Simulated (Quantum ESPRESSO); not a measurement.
Some values are withheld and marked by numbers in brackets.

## KCaF3 (Pm-3m): third-order response

It takes space group Pm-3m (No. 221, cubic). The conventional cell has a = 4.317 Å, b = 4.317 Å, c = 4.317 Å, α = 90.00°, β = 90.00°, γ = 90.00°. Nearest to K lie 12 F at 3.05 Å. Nearest to Ca lie 6 F at 2.16 Å. Nearest to F lie 2 Ca at 2.16 Å and 4 K at 3.05 Å. Farther neighbours and most contacts between anions are not listed.

| Property | Result |
| --- | --- |
| method | DFT LDA, scalar-relativistic, plane waves, PseudoDojo norm-conserving pseudopotentials |
| program | Quantum ESPRESSO 8.0 development, patched |
| settings of one run | cutoff 84 Ry, 6×6×6 k-mesh, fixed occupations, response threshold 1.00e-18, field response on, Raman on, q point (0, 0, 0) |
| notes | These are harmonic frequencies at zero temperature: anharmonic shifts and linewidths and thermal expansion are left out. The structure comes from a database and need not be the phase that is stable at ambient conditions. |
| space group after relaxation | Pm-3m |
| volume per atom | 16.1 Å³ |
| gap on the k-mesh | 6.34 eV |
| highest optical zone-centre mode (no LO-TO term) | 472.6 cm⁻¹ |
| lowest optical zone-centre mode | -65.4 cm⁻¹ |
| highest mode moved by the LO-TO term | [1] |
| mean high-frequency dielectric constant | 2.14 |
| largest Born charge in size (third of the trace) | 2.35 e |
| imaginary optical modes at the zone centre (no q mesh in this session) | yes |

Q: Give the missing entries.

[1] highest mode moved by the LO-TO term (KCaF3): 557.1 cm⁻¹. Along the directions run, the highest mode that the macroscopic field moves lies at 557 cm⁻¹.

Measured cost of this study's runs, whether or not they are used above (LDA, KCaF3, 5 atoms), on shared hosts:

| program | run | k-mesh | cutoff | hardware | runs | wall time |
| --- | --- | --- | --- | --- | --- | --- |
| Quantum ESPRESSO's pw.x | SCF | 4×4×4 | 84 Ry | 4 MPI ranks of AMD EPYC 9R45 (Zen 5) | 1 | 4.8 s |
| Quantum ESPRESSO's pw.x | cell relaxation | 6×6×6 | 101 Ry | 4 MPI ranks of AMD EPYC 9R45 (Zen 5) | 1 | 74 s |
| Quantum ESPRESSO's pw.x | SCF | 6×6×6 | 84 Ry | 4 MPI ranks of AMD EPYC 9R45 (Zen 5) | 1 | 10 s |
| Quantum ESPRESSO's ph.x | phonons by linear response | 6×6×6 | 84 Ry | 4 MPI ranks of AMD EPYC 9R45 (Zen 5) | 1 | 9.7 min |
| Quantum ESPRESSO's dynmat.x | zone-centre modes, IR and Raman | 6×6×6 | 84 Ry | 1 thread of AMD EPYC 9R45 (Zen 5) | 4 | 0.55 to 0.56 s each |

Each time is that of one step. Some steps read the files of earlier runs, which need not all be listed here.

[Hosts, paths, dates, database ids (printed as entryN), source tags and the programs' standing remarks are cut or masked in the printed files.]
